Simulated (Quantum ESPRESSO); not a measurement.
# The (001) face of hcp Tl (6-atom slab): surface electronic structure, part 4 of 7

How far below the vacuum do the levels of the (001) face of hcp Tl (6-atom slab) lie, and where along the normal do they sit? Spin–orbit coupling is left out of the bands unless a step names it.

Quantum ESPRESSO 7.5; DFT, PBEsol, plane waves, ultrasoft GBRV pseudopotentials, scalar-relativistic.

So far. Step 2 (The crystal that the slab is cut from: self-consistent …): The run ends at a pressure of -1.67 GPa. Step 4 (Projected DOS and spectra): At the Fermi level the DOS is 0.90 states/eV a cell, and on the broadened curves Tl 6p holds 74 % of the total there.

### 5. Relaxing the atoms

System of this step: Tl. The cell holds 6 atoms: 6 Tl. Its edges and angles: a = 3.456 Å, b = 3.456 Å, c = 29.812 Å, α = 90.0°, β = 90.0°, γ = 120.0°. It derives from Tl. How the cell was made: stoichiometric; both faces alike. Regions: L1, 1 atom (1 Tl); L2, 1 atom (1 Tl); L3, 1 atom (1 Tl); rest, 3 atoms (3 Tl). Vacuum lies along c.

The cut or typed positions aren't at rest, and spectra shift with geometry, so the relaxation comes first. 2 atoms are held to stand for the bulk.

relax.in reads:

```
&control
  calculation = 'relax'
  prefix = 'pes'
  outdir = './tmp'
  pseudo_dir = './pp'
  tprnfor = .true.
  nstep = 45
  forc_conv_thr = 0.00117
/
&system
  ibrav = 0
  nat = 6
  ntyp = 1
  ecutwfc = 40.0
  ecutrho = 200.0
  occupations = 'smearing'
  nbnd = 47
  smearing = 'fd'
  degauss = 0.00367
/
&electrons
  conv_thr = 3.6e-08
  mixing_beta = 0.3
  electron_maxstep = 120
  mixing_mode = 'local-TF'
/
&ions
/
ATOMIC_SPECIES
Tl 204.3800 tl_pbesol_v1.2.uspp.F.UPF
CELL_PARAMETERS angstrom
 3.456000000 0.000000000 0.000000000
 -1.728000000 2.992983795 0.000000000
 0.000000000 0.000000000 29.812500000
ATOMIC_POSITIONS crystal
Tl 0.333333333 0.666666667 0.731656184
Tl 0.666666667 0.333333333 0.638993711
Tl 0.333333333 0.666666667 0.546331237 0 0 0
Tl 0.666666667 0.333333333 0.453668763 0 0 0
Tl 0.333333333 0.666666667 0.361006289
Tl 0.666666667 0.333333333 0.268343816
K_POINTS automatic
12 12 1 0 0 0
```

Command:

```console
> OMP_NUM_THREADS=1 mpirun -n 4 pw.x -nk 4 -in relax.in > relax.out
```

What it wrote:

```text
[banner, memory and clock lines left out]
Program PWSCF v.7.5 starts

          URL

     Message from routine setup:
     using ibrav=0 with symmetry is DISCOURAGED, use correct ibrav instead

     G-vector sticks info

     bravais-lattice index     =            0
     lattice parameter (alat)  =       6.5309  a.u.
     unit-cell volume          =    2081.0049 (a.u.)^3
     number of atoms/cell      =            6
     number of atomic types    =            1
     number of electrons       =        78.00
     number of Kohn-Sham states=           47
     kinetic-energy cutoff     =      40.0000  Ry
     charge density cutoff     =     200.0000  Ry
     scf convergence threshold =      3.6E-08
     mixing beta               =       0.3000
     number of iterations used =            8  local-TF  mixing
     energy convergence thresh.=      1.0E-04
     force convergence thresh. =      1.2E-03
     Exchange-correlation= SLA  PW   PSX  PSC
                           (   1   4  10   8   0   0   0)
     nstep                     =           45

     celldm(1)=   6.530893  celldm(2)=   0.000000  celldm(3)=   0.000000
     celldm(4)=   0.000000  celldm(5)=   0.000000  celldm(6)=   0.000000

     crystal axes: (cart. coord. in units of alat)
               a(1) = (   1.000000   0.000000   0.000000 )
               a(2) = (  -0.500000   0.866025   0.000000 )
               a(3) = (   0.000000   0.000000   8.626302 )

     reciprocal axes: (cart. coord. in units 2 pi/alat)
               b(1) = (  1.000000  0.577350 -0.000000 )
               b(2) = (  0.000000  1.154701  0.000000 )
               b(3) = (  0.000000 -0.000000  0.115925 )

     PseudoPot. # 1 for Tl read from file:
     ./pp/tl_pbesol_v1.2.uspp.F.UPF
     Pseudo is Ultrasoft + core correction, Zval = 13.0
     Generated by new atomic code, or converted to UPF format
     Using radial grid of  899 points,  6 beta functions with:
                l(1) =   0
                l(2) =   0
                l(3) =   1
                l(4) =   1
                l(5) =   2
                l(6) =   2
     Q(r) pseudized with  6 coefficients,  rinner =    1.100   1.100   1.100
                                                       1.100   1.100

     atomic species   valence    mass     pseudopotential
     Tl               13.00   204.38000     Tl( 1.00)

     12 Sym. Ops., with inversion, found

   Cartesian axes

     site n.     atom                  positions (alat units)
         1        Tl     tau(   1) = (  -0.0000000   0.5773503   6.3114873  )
         2        Tl     tau(   2) = (   0.5000000   0.2886751   5.5121528  )
         3        Tl     tau(   3) = (  -0.0000000   0.5773503   4.7128183  )
         4        Tl     tau(   4) = (   0.5000000   0.2886751   3.9134838  )
         5        Tl     tau(   5) = (  -0.0000000   0.5773503   3.1141493  )
         6        Tl     tau(   6) = (   0.5000000   0.2886751   2.3148148  )

     number of k points=    19  Fermi-Dirac smearing, width (Ry)=  0.0037
                       cart. coord. in units 2pi/alat
        k(    1) = (   0.0000000   0.0000000   0.0000000), wk =   0.0138889
        k(    2) = (   0.0000000   0.0962250   0.0000000), wk =   0.0833333
        k(    3) = (   0.0000000   0.1924501   0.0000000), wk =   0.0833333
        k(    4) = (   0.0000000   0.2886751   0.0000000), wk =   0.0833333
        k(    5) = (   0.0000000   0.3849002   0.0000000), wk =   0.0833333
        k(    6) = (   0.0000000   0.4811252   0.0000000), wk =   0.0833333
        k(    7) = (   0.0000000  -0.5773503   0.0000000), wk =   0.0416667
        k(    8) = (   0.0833333   0.1443376   0.0000000), wk =   0.0833333
        k(    9) = (   0.0833333   0.2405626   0.0000000), wk =   0.1666667
        k(   10) = (   0.0833333   0.3367877   0.0000000), wk =   0.1666667
        k(   11) = (   0.0833333   0.4330127   0.0000000), wk =   0.1666667
        k(   12) = (   0.0833333   0.5292377   0.0000000), wk =   0.1666667
        k(   13) = (   0.1666667   0.2886751   0.0000000), wk =   0.0833333
        k(   14) = (   0.1666667   0.3849002   0.0000000), wk =   0.1666667
        k(   15) = (   0.1666667   0.4811252   0.0000000), wk =   0.1666667
        k(   16) = (   0.1666667   0.5773503   0.0000000), wk =   0.0833333
        k(   17) = (   0.2500000   0.4330127   0.0000000), wk =   0.0833333
        k(   18) = (   0.2500000   0.5292377   0.0000000), wk =   0.1666667
        k(   19) = (   0.3333333   0.5773503   0.0000000), wk =   0.0277778

     Dense  grid:    99487 G-vectors     FFT dimensions: (  30,  30, 256)

     Smooth grid:    71009 G-vectors     FFT dimensions: (  27,  27, 240)

     Check: negative core charge=   -0.000006

     Initial potential from superposition of free atoms

     starting charge      77.9736, renormalised to      78.0000

     negative rho (up, down):  2.942E-01 0.000E+00
     Starting wfcs are   54 randomized atomic wfcs

     per-process dynamical memory:    99.9 Mb

     Self-consistent Calculation

     iteration #  1     ecut=    40.00 Ry     beta= 0.30
     Davidson diagonalization with overlap
     ethr =  1.00E-02,  avg # of iterations =  2.6

     Threshold (ethr) on eigenvalues was too large:
     Diagonalizing with lowered threshold

     Davidson diagonalization with overlap
     c_bands:  1 eigenvalues not converged
     ethr =  1.92E-04,  avg # of iterations =  7.4

     negative rho (up, down):  2.933E-01 0.000E+00

     total energy              =    -868.23434297 Ry
     estimated scf accuracy    <       0.15665467 Ry

     iteration #  2     ecut=    40.00 Ry     beta= 0.30
     Davidson diagonalization with overlap
     ethr =  2.01E-04,  avg # of iterations =  1.1

     negative rho (up, down):  2.965E-01 0.000E+00

     total energy              =    -868.21861164 Ry
     estimated scf accuracy    <       0.10957894 Ry

     iteration #  3     ecut=    40.00 Ry     beta= 0.30
     Davidson diagonalization with overlap
     ethr =  1.40E-04,  avg # of iterations =  1.8

     negative rho (up, down):  2.989E-01 0.000E+00

     total energy              =    -868.22545539 Ry
     estimated scf accuracy    <       0.00638522 Ry

     iteration #  4     ecut=    40.00 Ry     beta= 0.30
     Davidson diagonalization with overlap
     ethr =  8.19E-06,  avg # of iterations =  9.3

     negative rho (up, down):  3.011E-01 0.000E+00

     total energy              =    -868.22659839 Ry
     estimated scf accuracy    <       0.00350929 Ry

     iteration #  5     ecut=    40.00 Ry     beta= 0.30
     Davidson diagonalization with overlap
[...]
Total force =     0.002251     Total SCF correction =     0.000036
     Energy error            =      2.2E-05 Ry
     Gradient error          =      1.5E-03 Ry/Bohr

     number of scf cycles    =   5
     number of bfgs steps    =   4

     energy             old  =    -868.2263834089 Ry
     energy             new  =    -868.2264054451 Ry

     CASE: energy            _new < energy            _old

     new trust radius        =       0.0094737964 bohr
     new conv_thr            =       0.0000000004 Ry

ATOMIC_POSITIONS (crystal)
Tl               0.3333333330        0.6666666670        0.7316309349
Tl               0.6666666670        0.3333333330        0.6385435815
Tl               0.3333333330        0.6666666670        0.5463312370    0   0   0
Tl               0.6666666670        0.3333333330        0.4536687630    0   0   0
Tl               0.3333333330        0.6666666670        0.3614564185
Tl               0.6666666670        0.3333333330        0.2683690651

     XML data file
     NEW-OLD atomic charge density approx. for the potential

     Check: negative core charge=   -0.000006

[...]
per-process dynamical memory:   108.9 Mb

     Self-consistent Calculation

[...]
Threshold (ethr) on eigenvalues was too large:
     Diagonalizing with lowered threshold

[...]
total energy              =    -868.22643113 Ry
[...]
iteration #  2     ecut=    40.00 Ry     beta= 0.30
     Davidson diagonalization with overlap
     ethr =  7.13E-09,  avg # of iterations =  1.1

[...]
total energy              =    -868.22643089 Ry
     estimated scf accuracy    <       0.00000351 Ry

     iteration #  3     ecut=    40.00 Ry     beta= 0.30
     Davidson diagonalization with overlap
     ethr =  4.50E-09,  avg # of iterations =  1.0

     negative rho (up, down):  3.011E-01 0.000E+00

     total energy              =    -868.22643106 Ry
     estimated scf accuracy    <       0.00000003 Ry

     iteration #  4     ecut=    40.00 Ry     beta= 0.30
     Davidson diagonalization with overlap
     ethr =  4.46E-11,  avg # of iterations =  4.7

     negative rho (up, down):  3.011E-01 0.000E+00

     total energy              =    -868.22643107 Ry
     estimated scf accuracy    <       0.00000003 Ry

     iteration #  5     ecut=    40.00 Ry     beta= 0.30
     Davidson diagonalization with overlap
     ethr =  3.63E-11,  avg # of iterations =  1.8

     negative rho (up, down):  3.011E-01 0.000E+00

     total energy              =    -868.22643107 Ry
     estimated scf accuracy    <       0.00000001 Ry

     iteration #  6     ecut=    40.00 Ry     beta= 0.30
     Davidson diagonalization with overlap
     ethr =  1.41E-11,  avg # of iterations =  2.2

     negative rho (up, down):  3.011E-01 0.000E+00

     total energy              =    -868.22643107 Ry
     estimated scf accuracy    <          6.1E-09 Ry

     iteration #  7     ecut=    40.00 Ry     beta= 0.30
     Davidson diagonalization with overlap
     ethr =  7.81E-12,  avg # of iterations =  2.5

     negative rho (up, down):  3.011E-01 0.000E+00

     total energy              =    -868.22643107 Ry
     estimated scf accuracy    <          1.3E-09 Ry

     iteration #  8     ecut=    40.00 Ry     beta= 0.30
     Davidson diagonalization with overlap
     ethr =  1.73E-12,  avg # of iterations =  4.7

     negative rho (up, down):  3.011E-01 0.000E+00

     total energy              =    -868.22643107 Ry
     estimated scf accuracy    <          8.0E-10 Ry

     iteration #  9     ecut=    40.00 Ry     beta= 0.30
     Davidson diagonalization with overlap
     ethr =  1.03E-12,  avg # of iterations =  2.0

     negative rho (up, down):  3.011E-01 0.000E+00

     End of self-consistent calculation

[...]
k = 0.0000-0.5774 0.0000 (  8838 PWs)   bands (ev):

[...]
k = 0.0833 0.5292 0.0000 (  8847 PWs)   bands (ev):

[...]
3.8096   4.7021   5.9065   6.8461   7.5612   7.7259   8.2251

          k = 0.1667 0.2887 0.0000 (  8923 PWs)   bands (ev):

[...]
6.3681   6.8451   6.9126   7.0671   7.2669   8.3538   8.5373

          k = 0.1667 0.3849 0.0000 (  8886 PWs)   bands (ev):

[...]
5.3689   5.6084   5.7588   6.2056   7.2190   7.3770   7.8376

          k = 0.1667 0.4811 0.0000 (  8874 PWs)   bands (ev):

[...]
4.5565   5.0733   5.6795   6.3447   6.3694   6.8312   7.2245

          k = 0.1667 0.5774 0.0000 (  8856 PWs)   bands (ev):

[...]
3.8214   4.7305   5.8912   5.9170   6.5451   6.5575   7.3778

          k = 0.2500 0.4330 0.0000 (  8897 PWs)   bands (ev):

[...]
4.3206   4.4547   5.6121   6.0679   6.1640   6.4504   7.0936

          k = 0.2500 0.5292 0.0000 (  8875 PWs)   bands (ev):

[...]
-7.0692  -7.0611  -7.0388  -7.0227  -6.9940  -6.9848  -6.9448  -6.9185
    -6.9153  -6.8419  -6.8132  -6.8081  -6.7656  -6.7541  -1.0869  -0.7965
    -0.3568   0.0452   0.1639   0.2050   3.0982   3.1573   3.3563   3.5902
     4.0917   4.6005   5.0425   5.1600   5.8171   5.8408   6.6469

          k = 0.3333 0.5774 0.0000 (  8832 PWs)   bands (ev):

    -7.5026  -7.4356  -7.4194  -7.4194  -7.3762  -7.3762  -7.3029  -7.2877
    -7.2877  -7.1957  -7.1957  -7.1649  -7.1546  -7.1454  -7.1448  -7.1448
    -7.1149  -7.0993  -7.0993  -7.0492  -7.0227  -6.9883  -6.9527  -6.9406
    -6.9406  -6.8248  -6.8248  -6.8194  -6.7857  -6.7857  -0.2937  -0.2937
    -0.0921  -0.0921   0.1199   0.1199   3.0440   3.4482   3.5905   3.5905
     4.0982   4.3741   4.3741   4.9076   5.4342   5.4342   5.8213

     the Fermi energy is     4.2469 ev

!    total energy              =    -868.22643107 Ry
     estimated scf accuracy    <          3.1E-10 Ry
     smearing contrib. (-TS)   =      -0.00182245 Ry
     internal energy E=F+TS    =    -868.22460862 Ry

     The total energy is F=E-TS. E is the sum of the following terms:
     one-electron contribution =   -4053.95737426 Ry
     hartree contribution      =    2076.08366954 Ry
     xc contribution           =    -370.63690309 Ry
     ewald contribution        =    1480.28599920 Ry

     convergence has been achieved in   9 iterations

     negative rho (up, down):  3.011E-01 0.000E+00

     Forces acting on atoms (cartesian axes, Ry/au):

     atom    1 type  1   force =     0.00000000    0.00000000   -0.00066317
     atom    2 type  1   force =     0.00000000    0.00000000   -0.00104100
     atom    3 type  1   force =     0.00000000    0.00000000    0.00150417
     atom    4 type  1   force =     0.00000000    0.00000000   -0.00150417
     atom    5 type  1   force =     0.00000000    0.00000000    0.00104100
     atom    6 type  1   force =    -0.00000000   -0.00000000    0.00066317

     Total force =     0.001746     Total SCF correction =     0.000004
     Energy error            =      2.6E-05 Ry
     Gradient error          =      1.0E-03 Ry/Bohr

     bfgs converged in   6 scf cycles and   5 bfgs steps
     (criteria: energy <  1.0E-04 Ry, force <  1.2E-03 Ry/Bohr)

     End of BFGS Geometry Optimization

     Final energy             =    -868.2264310651 Ry

     File ./tmp/pes.bfgs deleted, as requested
Begin final coordinates

ATOMIC_POSITIONS (crystal)
Tl               0.3333333330        0.6666666670        0.7316309349
Tl               0.6666666670        0.3333333330        0.6385435815
Tl               0.3333333330        0.6666666670        0.5463312370    0   0   0
Tl               0.6666666670        0.3333333330        0.4536687630    0   0   0
Tl               0.3333333330        0.6666666670        0.3614564185
Tl               0.6666666670        0.3333333330        0.2683690651
End final coordinates

     XML data file, charge density, pseudopotentials, collected wavefunctions

                                        0.00s GPU  (    1192 calls)
```

Run time: 15 min. Hardware: 4 MPI ranks of Intel Xeon at 2.50GHz (Skylake/Cascade Lake), shared host; 51 min of CPU time.

Relaxation path:

```
step  energy less that of the first step (eV)  largest force (eV/Å)
   1                                   0.0000                0.0656
   2                                  -0.0002                0.0589
   3                                  -0.0003                0.0546
   4                                  -0.0006                0.0508
   5                                  -0.0009                0.0461
   6                                  -0.0012                0.0387
```

The atoms that moved most (Å):

```
atom     dx     dy      dz  length
 Tl2  0.000  0.000  -0.013   0.013
 Tl5  0.000  0.000   0.013   0.013
```

Numbers from this step:

* free energy: -11812.8224 eV
* Fermi energy: 4.247 eV

The relaxation ends 0.2 meV an atom lower, with a reported largest force of 0.039 eV/Å.

(Part 4 of 7 ends here.)

[Logs are printed without paths, hosts, clocks, repeated set-up lines and the standing remarks that a program may print on its own settings, such as how far it seeks lower states.]

[Hosts, paths, dates, database ids (printed as entryN), source tags and the programs' standing remarks are cut or masked in the printed files.]

[Maps of the electrostatic potential energy from the unnamed code leave out the sawtooth potential of an applied field or a dipole correction, so their vacuum need not be flat; work functions include it.]
